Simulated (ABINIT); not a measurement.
Related calculations, starting from SiO2 (P3_221).

```xyz
9
Lattice="4.9164 0.0000 0.0000 -2.4582 4.2577 0.0000 0.0000 0.0000 5.4084" Properties=species:S:1:pos:R:3 pbc="T T T"
Si    2.3094    0.0000    3.6056
Si   -1.1547    2.0000    1.8028
Si    1.3035    2.2577    0.0000
O     1.3754    1.1393    4.2487
O     3.2420    0.6215    2.4459
O     2.7571    2.4970    0.6431
O     0.2990    1.7607    1.1597
O    -1.0828    3.1184    2.9625
O     0.7839    3.6362    4.7653
```

The cell and positions come from the Crystallography Open Database and are kept as given unless a step says otherwise.

G0W0 on PBE (3×3×2 mesh, Godby-Needs plasmon pole), bands and screening cutoff raised together. Program: ABINIT 10.8.3.

```csv
run,1000 / bands,G0W0 gap (eV)
"532 bands, screening to 274.8 eV",1.88,8.782
"374 bands, screening to 214.4 eV",2.674,8.720
"177 bands, screening to 123.5 eV",5.65,8.561
"124 bands, screening to 93.3 eV",8.065,8.503
"87 bands, screening to 68.6 eV",11.49,8.553
```

Question: Fit the values against 1000 / bands by a straight line and predict the withheld run, 260 bands, screening to 164.9 eV (1000 / bands = 3.846). How good is the prediction?

Least squares: the means are x = 5.952 and y = 8.624 eV; Σ(x − x̄)(y − ȳ) = -1.588 and Σ(x − x̄)² = 62.6, so the slope is -0.02537.

G0W0: 8.775 −0.0254 x eV, with an r.m.s. residual of 0.059 eV. It predicts 8.677 eV; the run gave 8.648 eV, a miss of −0.029 eV, 10 % of the range of the series. The form holds roughly.

With all rows in place the slope between neighbours lies between -0.07808 and +0.01458, so the series is no line and its intercept is not to be trusted.

Limits: not at the basis limit; coarse k mesh.

Measured cost of this study's runs, whether or not they are used above (ABINIT, PBE, SiO2, 9 atoms, cutoff 36 Ha), all on 4 MPI ranks of Arm Neoverse V1, shared host:

| run | k-mesh | bands | screening cutoff | frequencies | wall time |
| --- | --- | --- | --- | --- | --- |
| SCF | 6×6×4 | – | – | – | 83 s |
| states at fixed density | 3×3×2 | 584 | – | – | 16 min |
| screening | 3×3×2 | 87 | 2.5 Ha | plasmon pole | 34 s |
| G0W0 self-energy | 3×3×2 | 87 | 2.5 Ha | plasmon pole | 6.8 s |
| screening | 3×3×2 | 124 | 3.4 Ha | plasmon pole | 58 s |
| G0W0 self-energy | 3×3×2 | 124 | 3.4 Ha | plasmon pole | 12 s |
| screening | 3×3×2 | 177 | 4.5 Ha | plasmon pole | 2.1 min |
| G0W0 self-energy | 3×3×2 | 177 | 4.5 Ha | plasmon pole | 34 s |
| screening | 3×3×2 | 260 | 6.1 Ha | plasmon pole | 4 min |
| G0W0 self-energy | 3×3×2 | 260 | 6.1 Ha | plasmon pole | 1.7 min |
| screening | 3×3×2 | 374 | 7.9 Ha | plasmon pole | 7.6 min |
| G0W0 self-energy | 3×3×2 | 374 | 7.9 Ha | plasmon pole | 4.7 min |
| screening | 3×3×2 | 532 | 10.1 Ha | plasmon pole | 17 min |
| G0W0 self-energy | 3×3×2 | 532 | 10.1 Ha | plasmon pole | 14 min |

Each time is that of one step. Some steps read the files of earlier runs, which need not all be listed here.

[Paths, hosts, dates, memory and timing lines, banners, echoed tables and standing remarks are left out of the program output.]

[Logs are printed without paths, hosts, clocks, repeated set-up lines and the standing remarks that a program may print on its own settings, such as how far it seeks lower states.]

[Runs of the session that timed out or met a known fault of the program may be left out.]

[Hosts, paths, dates, database ids (printed as entryN), source tags and the programs' standing remarks are cut or masked in the printed files.]

[G0W0 gaps are taken among the corrected bands and points alone; a level outside them can change the order at an edge.]

[Where the unnamed code stands beside ABINIT at settings called matched, ABINIT's density can come from a denser mesh and the files from another edition; pairs whose starting gaps differed by over 0.03 eV were left out, so agreement reads better than it is.]
